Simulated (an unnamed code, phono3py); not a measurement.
Records of electronic-structure calculations.

```xyz
2
Lattice="0.000 2.923 2.923 2.923 0.000 2.923 2.923 2.923 0.000" Properties=species:S:1:pos:R:3 pbc="T T T" subject="Scattering channels in PbS (Galena, Fm-3m), one at a time" method="DFT LDA, scalar-relativistic, plane waves, PAW; PAW set soft_1; phono3py on the unnamed code's force constants (and 1 further level or step)" program="unnamed code and phono3py 4.10.0" settings_of_one_run="third order supercell 3×3×3, 6×6×6 supercell, pair cutoff 5.213 Å, q-mesh of the transport sums 19×19×19, isotopes natural, solver RTA, delta function tetrahedron" notes="The database entry behind the starting cell differs from later determinations by our own check (about 0.1 % short). The last step of the mesh series (21 to 27) moves κ at 300 K by -1.2 %, while the coarsest mesh gives 86 % of the densest value. A measured thermal conductivity near room temperature is 2.9 W/m/K (arXiv:1611.05714); the calculated 3.20 W/m/K differs by +10 %. Four-phonon, defect and boundary scattering, which are left out, would lower the calculated value; thermal expansion is left out too." kappa_at_300_k_rta_natural_isotopes_mesh_19x19x19="2.98 W/m/K" kappa_at_300_k_rta_pure_mesh_19x19x19="2.98 W/m/K" kappa_at_300_k_lbte_mesh_19x19x19="3.20 W/m/K" kappa_at_300_k_with_coherences_mesh_19x19x19="3.12 W/m/K"
Pb    0.000    0.000    0.000
S     2.923    2.923    2.923
```

Wall times in the study that this comes from, which may hold more runs than are used here (LDA, PbS, 2 atoms in the unit cell, third-order supercell 3×3×3), on shared hosts:

| program | run | k-mesh | cutoff | q-mesh | supercell | dense mesh | hardware | runs | wall time |
| --- | --- | --- | --- | --- | --- | --- | --- | --- | --- |
| phono3py | three-phonon scattering from given force constants | – | – | – | 6×6×6 | 19×19×19 | 8 threads of AMD EPYC 7R43 (Zen 3) | 9 | 31 s to 3.7 min each |
| phono3py | three-phonon scattering from given force constants (altered settings) | – | – | – | 6×6×6 | 5×5×5 | 8 threads of AMD EPYC 7R43 (Zen 3) | 1 | 5.2 s |
| phono3py | three-phonon scattering from given force constants (altered settings) | – | – | – | 6×6×6 | 7×7×7 | 8 threads of AMD EPYC 7R43 (Zen 3) | 1 | 5.5 s |
| phono3py | three-phonon scattering from given force constants (altered settings) | – | – | – | 6×6×6 | 9×9×9 | 8 threads of AMD EPYC 7R43 (Zen 3) | 1 | 5.8 s |
| phono3py | three-phonon scattering from given force constants | – | – | – | 6×6×6 | 13×13×13 | 8 threads of AMD EPYC 7R43 (Zen 3) | 1 | 9.3 s |
| phono3py | three-phonon scattering from given force constants | – | – | – | 6×6×6 | 17×17×17 | 8 threads of AMD EPYC 7R43 (Zen 3) | 1 | 23 s |
| phono3py | three-phonon scattering from given force constants | – | – | – | 6×6×6 | 21×21×21 | 8 threads of AMD EPYC 7R43 (Zen 3) | 2 | 5.7 to 60 s each |
| phono3py | three-phonon scattering from given force constants | – | – | – | 6×6×6 | 27×27×27 | 8 threads of AMD EPYC 7R43 (Zen 3) | 1 | 3.9 min |
| phono3py | three-phonon scattering from given force constants (altered settings) | – | – | – | 6×6×6 | 19×19×19 | 8 threads of AMD EPYC 7R43 (Zen 3) | 1 | 32 s |
| phono3py | three-phonon scattering from given force constants (altered settings) | – | – | – | 6×6×6 | – | 8 threads of AMD EPYC 7R43 (Zen 3) | 1 | 6 s |
| unnamed code | finite-displacement phonons and thermal conductivity | 12×12×12 | 420 eV | 6×6×6 | – | 19×19×19 | 1 × NVIDIA GB200 (shared by up to 2 runs) with 18 threads of Arm Neoverse V2 | 1 | 6.6 min |

Each time is that of one step. Some steps read the files of earlier runs, which need not all be listed here.

[Logs are printed without paths, hosts, clocks, repeated set-up lines and the standing remarks that a program may print on its own settings, such as how far it seeks lower states.]

[Hosts, paths, dates, database ids (printed as entryN), source tags and the programs' standing remarks are cut or masked in the printed files.]

[A step with changed settings may run another functional than the one named; its input shows which.]
